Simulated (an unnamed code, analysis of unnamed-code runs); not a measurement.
**LiBr (Fm-3m):Li_i (8-fold void), thermodynamic levels from a 54-atom cell**

Aim: at which Fermi levels does Li_i (8-fold void) in LiBr (Fm-3m) change its charge? The model is a cell of 54 host atoms with 1 Li put in.

Method: place-levels on PBE runs: charge-transition levels and formation energies with image-charge correction and potential alignment at the atomic sites, in the unnamed code.

## (1) The structure

The cell holds 55 atoms: 28 Li and 27 Br. Cell: a = 11.686 Å, b = 11.686 Å, c = 11.686 Å, α = 60.0°, β = 60.0°, γ = 60.0°. It derives from LiBr (space group Fm-3m). Nearest the centre at fractional (0.917, 0.250, 0.250): Li55 at 0.00 Å, Li9 at 2.39 Å, Br2 at 2.39 Å, Li3 at 2.39 Å, Br40 at 2.39 Å, Br44 at 2.39 Å, Li7 at 2.39 Å, Li45 at 2.39 Å.

Known beforehand: the electronic dielectric constant, 3.56, and the static one, 12.63, from a response run on this crystal (DFPT, PBEsol) at that run's own cell.

The cell's shortest repeat is 11.7 Å.

## (2) The runs of each charge state

Levels follow from differences of total energies between charge states, each relaxed by itself.

Each atom starts 0.05 Å or so off its site in a random direction: a symmetric start keeps its symmetry, and would miss off-centre moves and Jahn–Teller distortions. Forces are taken at the zone centre alone. The cell holds 1 electron fewer than the neutral one, with a uniform background that keeps it neutral on the whole.

The sampling was tested on the host first: at the k-points planned (1x1x1 Gamma-centred) its energy lies 0.036 eV an atom from the dense-mesh value, so the final energies take a denser sampling.

One of the inputs; charge, spin and start change from state to state.

The input, qp1.relax_smeared/input.yaml:

```yaml
crystal:
  lattice:
    - [0.0, 8.26332067, 8.26332067]
    - [8.26332067, 0.0, 8.26332067]
    - [8.26332067, 8.26332067, 0.0]
  atoms:
    - { symbol: Li, position: [0.0, 0.0, 0.0] }
    - { symbol: Br, position: [0.16666667, 0.16666667, 0.16666667] }
    - { symbol: Li, position: [0.0, 0.0, 0.33333333] }
    - { symbol: Br, position: [0.16666667, 0.16666667, 0.5] }
    - { symbol: Li, position: [0.0, 0.0, 0.66666667] }
[... 1 atom line left out ...]
    - { symbol: Li, position: [0.0, 0.33333333, 0.0] }
    - { symbol: Br, position: [0.16666667, 0.5, 0.16666667] }
    - { symbol: Li, position: [0.0, 0.33333333, 0.33333333] }
[... 2 atom lines left out ...]
    - { symbol: Br, position: [0.16666667, 0.5, 0.83333333] }
    - { symbol: Li, position: [0.0, 0.66666667, 0.0] }
[... 2 atom lines left out ...]
    - { symbol: Br, position: [0.16666667, 0.83333333, 0.5] }
[... 2 atom lines left out ...]
    - { symbol: Li, position: [0.33333333, 0.0, 0.0] }
[... 1 atom line left out ...]
    - { symbol: Li, position: [0.33333333, 0.0, 0.33333333] }
[... 3 atom lines left out ...]
    - { symbol: Li, position: [0.33333333, 0.33333333, 0.0] }
[... 12 atom lines left out ...]
    - { symbol: Br, position: [0.83333333, 0.16666667, 0.16666667] }
[... 1 atom line left out ...]
    - { symbol: Br, position: [0.83333333, 0.16666667, 0.5] }
[... 3 atom lines left out ...]
    - { symbol: Br, position: [0.83333333, 0.5, 0.16666667] }
    - { symbol: Li, position: [0.66666667, 0.33333333, 0.33333333] }
    - { symbol: Br, position: [0.83333333, 0.5, 0.5] }
[... 4 atom lines left out ...]
    - { symbol: Li, position: [0.66666667, 0.66666667, 0.33333333] }
[... 3 atom lines left out ...]
    - { symbol: Li, position: [0.916667, 0.25, 0.25] }
  host:
    repeats: [3, 3, 3]
    atoms:
      - { symbol: Li, position: [0.0, 0.0, 0.0] }
      - { symbol: Br, position: [0.5, 0.5, 0.5] }
total_charge: 1
basis:
  ecutwfc: 420
  xc_grid: 2
hamiltonian:
  xc: pbe
kpoints:
  mp_grid: { grid: [1, 1, 1] }
scf:
  occupations: { method: fermi_dirac, width: 0.01 }
  max_iter: 100
output:
  forces: true
  charged_corrections:
    epsilon: 3.56
    static_epsilon: 12.63
    defect_position: [0.916667, 0.25, 0.25]
relax:
  f_tol: 0.01
  max_steps: 80
  random_displacement: { amplitude: 0.05, seed: 5786 }
checkpoint:
  write: "../qp1.relax_smeared.run"
  compress: false
  write_wavefunctions: true
  write_every: 100000
```

Run with:

```bash
$ dft run input.yaml --threads 4 --pin off --max-ram 7536MiB --backend cpu --events-out ev --progress --plain --runs-dir out
```

Defect states can disperse in a cell of this size, so the energy is taken again at a 2×2×2 shifted mesh, on the relaxed structure.

The run of this state that the levels use, under PBE:

The input, qp1.point/input.yaml:

```yaml
crystal:
  checkpoint: "../qp1.relax_smeared.run"
  host: checkpoint
total_charge: 1
basis:
  ecutwfc: 420
  xc_grid: 2
hamiltonian:
  xc: pbe
kpoints:
  mp_grid: { grid: [2, 2, 2], shift: [0.5, 0.5, 0.5] }
scf:
  occupations: { method: fermi_dirac, width: 0.01 }
  max_iter: 100
output:
  forces: true
  eigenvalues: true
  charged_corrections:
    epsilon: 3.56
    static_epsilon: 12.63
    defect_position: [0.916667, 0.25, 0.25]
  eigenstates: { localisation: true }
  populations: true
  band_densities: [{ bands: [v1, v1] }, { bands: [c1, c1] }]
  write_density: true
  write_potential: true
  volumetric_format: npy
checkpoint:
  read: "../qp1.relax_smeared.run"
  write: "../qp1.point.run"
  compress: false
  write_wavefunctions: false
  write_every: 100000
```

Relaxations under PBE at the zone centre alone; times on 4 threads of AMD EPYC 9R45 (Zen 5), shared host:

| charge | moment (μB) | occupations | outcome | steps | largest displacement against the far atoms (Å) | time |
| --- | --- | --- | --- | --- | --- | --- |
| 0 | 1 | fermi-dirac | converged | 6 | 0.48 | 15 s |
| +1 | 0 | fermi-dirac | converged | 5 | 0.47 | 6.7 s |

Single points under PBE at a 2×2×2 shifted mesh; times on 4 threads of AMD EPYC 9R45 (Zen 5), shared host:

```
charge  moment (μB)  occupations    outcome  time
     0            1  fermi-dirac  converged  40 s
    +1            0  fermi-dirac  converged  18 s
```

Distances (Å) from Li55 to the nearest atoms after relaxation with PBE:

```
charge  moment (μB)       1.       2.       3.       4.       5.       6.
     0            1  Br 2.41  Br 2.41  Br 2.41  Br 2.41  Li 2.85  Li 2.86
    +1            0  Br 2.40  Br 2.40  Br 2.40  Br 2.40  Li 2.85  Li 2.85
```

## (3) place-levels, PBE

A charged cell interacts with its images and the background, and its potential has another zero than the host's. place-levels removes the first by a point-charge model, screened by the static dielectric constant since the ions have relaxed around the charge, and the second by comparing potentials at atoms far from the defect.

The host is a run of the defect-free crystal in the same cutoffs, grids and k-points, so that basis and sampling errors cancel in part in the differences. Its band edges come from a run of the primitive cell that searches the zone for them. Chemical potentials are energies per atom of Li (bcc), run with the same functional and cutoff.

The input, levels.point.yaml:

```yaml
host:
  run: host.point.run
  levels_from: { run: edges.point.run }
states: [q0_M1.point.run, qp1.point.run]
geometry_from:
  q0_M1.point.run: q0_M1.relax_smeared.run
  qp1.point.run: qp1.relax_smeared.run
chemical_potentials:
  Li:
    energy: -204.685469
    dataset: "<sha256 of the dataset>"
epsilon: 3.56
static_epsilon: 12.63
vertical:
  - { from: qp1.point.run, to: qp1.point_neutral.run }
```

Run with:

```bash
$ dft place-levels levels.point.yaml -- --threads 4 --pin off --max-ram 7536MiB
```

Numbers of over 12 decimals in the logs are rounded to 6 here.

Log:

```text
[... repeated set-up lines and file paths are left out, and long positions are rounded to six places ...]
(+1/0) 4.930 eV above the valence edge (+5.354 eV without the band-filling correction), in the conduction band
formation energy of charge +1: -2.858 eV with the Fermi level at the valence edge
formation energy of charge 0: +2.072 eV with the Fermi level at the valence edge
vertical +1 to 0: no energy, since no alignment is typed
  the change from vertical[0].from (qp1.point.run) to vertical[0].to (qp1.point_neutral.run): by its potential at epsilon 3.56 it stands at 0.895 0.229 0.229, with an rms radius of about 5.1 Å (2.9 2.9 2.9 Å across the planes of the cell's vectors); [...]
  edges by pbe of host.levels_from (edges.point.run), its mesh sampled to repeats of 35.06 Å (the valence edge +0.025 eV and the conduction edge -0.266 eV from those of the host's own run), gap 4.915 eV; the host is sampled to repeats of 23.37 Å
  the defect's cells are sampled to repeats of 23.37 Å, like sampling
  charge +1: -80965.4580 eV with its correction of +0.228 eV, at epsilon 12.63, aligned at sites: +0.0699 eV, mean over 22 atomic sites at or beyond 5.84 Å from the defect at [0.9167, 0.2500, 0.2500], with +0.000000 for the charge's moments and without [...]
  charge 0: +0.000 eV for its dipole among its images, +0.000 omitted
  states[0] (q0_M1.point.run): levels filled in part (TS 0.005 eV): its energy is of no whole electron's
  of states[1] (qp1.point.run): it parts from the run at its places by a charge that spreads by about 2.9 Å along one vector (1.7 Å or more is wide), by its potential at epsilon 3.56, taken for that of held ions (one typed too small widens it), where the cell [...]
  of states[0] (q0_M1.point.run): a band-filling correction moves a carrier to the host's band edge, which changes its energy by -0.424 eV; its displacements don't fall off away from the defect: farther atoms stand 0.027 Å off the host's places. [...]
  of vertical[0].from (qp1.point.run): its displacements don't fall off away from the defect: farther atoms stand 0.028 Å off the host's places. [...]
  vertical[0].to (qp1.point_neutral.run): levels filled in part (TS 0.005 eV): its energy is of no whole electron's
  of vertical[0].to (qp1.point_neutral.run): its displacements don't fall off away from the defect: farther atoms stand 0.028 Å off the host's places. [...]
```

Wall time 0.16 s (4 threads of AMD EPYC 9R45 (Zen 5), shared host).

Levels between the charges placed, in eV above the valence top:

```
     gap (eV)  (+1/0)
PBE      4.91    4.93
```

Corrections by state:

```
charge  moment (μB)  image terms and alignment (eV)  band filling (eV)  ε used  over the lowest of its charge, as the program ranks them, band filling apart (eV)
    +1          0.0                           0.228                  -   12.63                                                                              0.000
     0          1.0                           0.000             -0.424       -                                                                              0.000
```

The charged structures listed were also run neutral, and place-levels reads from each pair, by the potential or the spins, how wide the charge is by which they differ; that can be the carrier of either run.

```csv
charge,rms radius (Å),spread where it is widest against the cell (Å),wide from (Å),reading
+1,5.1,2.92,1.65,wide
```

The neutral runs of these pairs need not share the spin of the lowest neutral state, and very wide values only mean spread over the cell.

From the program's caveats on the states, each cut to its opening words:

- charge +1: it parts from the run at its places by a charge that spreads by about 2.9 Å along one vector (1.7 Å or more is wide), by its potential at epsilon 3.56, taken [...]
- charge +1: its displacements don't fall off away from the defect: farther atoms stand 0.028 Å off the host's places
- charge 0 (1 μB): a band-filling correction moves a carrier to the host's band edge, which changes its energy by -0.424 eV
- charge 0 (1 μB): its displacements don't fall off away from the defect: farther atoms stand 0.027 Å off the host's places
- charge 0 (1 μB): its moments are held at its close (magnetization.spin_locking), by a field of 0.250 eV a Bohr magneton, and its energy and levels are of the state that this [...]

The host's formation energy from the elements is -1.546 eV per atom; it sets how far the chemical potentials can move.

Formation energies (eV), Br-rich (Δμ(Br) = 0.00 eV, Δμ(Li) = -3.09 eV):

| charge | Fermi level at the valence top | at the conduction bottom |
| --- | --- | --- |
| +1 | 0.23 | 5.15 |
| 0 | 5.16 | 5.16 |

Formation energies (eV), Li-rich (Δμ(Li) = 0.00 eV, Δμ(Br) = -3.09 eV):

```
charge  Fermi level at the valence top  at the conduction bottom
    +1                           -2.86                      2.06
     0                            2.07                      2.07
```

## (4) Effect of the sampling

The relaxations' own energies give the levels at their sampling, for comparison.

The input, levels.relax_mesh.yaml:

```yaml
host:
  run: host.relax.run
  levels_from: { run: edges.relax.run }
states: [q0_M1.relax_smeared.run, qp1.relax_smeared.run]
chemical_potentials:
  Li:
    energy: -204.685469
    dataset: "<sha256 of the dataset>"
```

Run with:

```bash
$ dft place-levels levels.relax_mesh.yaml -- --threads 4 --pin off --max-ram 7536MiB
```

Log:

```text
(+1/0) 4.714 eV above the valence edge, 0.200 eV under the conduction edge
formation energy of charge +1: -2.892 eV with the Fermi level at the valence edge
formation energy of charge 0: +1.822 eV with the Fermi level at the valence edge
  edges by pbe of host.levels_from (edges.relax.run), its mesh sampled to repeats of 35.06 Å (the valence edge -0.038 eV and the conduction edge -0.027 eV from those of the host's own run), gap 4.915 eV; the host is sampled to repeats of 11.69 Å
[... the lines on each state left out ...]
```

Elapsed: 0.06 s, on 4 threads.

Levels between neighbouring charges, in eV above the valence top:

```
                       gap (eV)  (+1/0)
the zone centre alone      4.91    4.71
 a 2×2×2 shifted mesh      4.91    4.93
```

Going from the zone centre alone to a 2×2×2 shifted mesh moves formation energies against the elements by up to 0.25 eV; band-filling terms, which differ between samplings, are in these energies.

## (5) Another choice

In this try the input is made faulty on purpose, to show what that does.

Another version of the file is tried.

levels.try0.yaml is levels.point.yaml with these lines changed:

```diff
+defect_position:
+  qp1.point.run: [0.4167, 0.75, 0.75]
```

Run with:

```bash
$ dft place-levels levels.try0.yaml -- --threads 4 --pin off --max-ram 7536MiB
```

Log:

```text
Error: states: the alignment at the far atoms does not stand for every charged run (states[1] (qp1.point.run): no potential alignment: what the cell's atoms and the host's sites leave over but for strayed atoms and the sites that these left (strays included: [...]
```

The job ended after 0.15 s (4 threads of AMD EPYC 9R45 (Zen 5), shared host).

The change: the charge placed away from the defect.

The command refused this file.

## (6) What came out

- gap of the host: 4.91 eV (PBE)
- level (plus 1/0): 4.93 eV above the valence top, past the conduction bottom (5.35 eV above the valence top without the band-filling term)
- lowest of the charges placed, just above the valence top (0.02 eV): +1
- lowest of the charges placed, just below the conduction bottom (0.02 eV): +1
- lowest formation energy at mid-gap of the charges run, Br-rich: 2.69 eV
- lowest formation energy at mid-gap of the charges run, Li-rich: -0.40 eV

Of the charges placed (0 and +1), +1 is the lowest from 0.02 eV above the valence top to 0.02 eV below the conduction bottom, a gap of 4.91 eV. Charges above +1 and below 0 were not placed, so these runs say nothing of levels that involve them. States placed: +1 at 0 μB; 0 at 1 μB. Other spin states or structures, where not listed, weren't placed. The program finds carriers beyond a band edge of the host and adds a band-filling term at charge 0 (-0.42 eV); steps to such a charge show no bound level, and a defect level inside a band would be read the same way. Going from the zone centre alone to a 2×2×2 shifted mesh moves formation energies against the elements by up to 0.25 eV; band-filling terms, which differ between samplings, are in these energies. What this leaves open: PBE makes the gap too small and tends to spread out bound carriers.

[Logs are printed without paths, hosts, clocks, repeated set-up lines and the standing remarks that a program may print on its own settings, such as how far it seeks lower states.]

[Hosts, paths, dates, database ids (printed as entryN), source tags and the programs' standing remarks are cut or masked in the printed files.]

[Where a table of states has a column of steps, it counts the stored structures, which are thinned; the runs took as many ionic steps or more.]

[A defect's name tells the site on which it was built; relaxed atoms can leave that site.]

[For some hosts the program warned that the k-mesh of the response run may be too coarse for force constants and the static dielectric constant; such warnings are not shown here.]
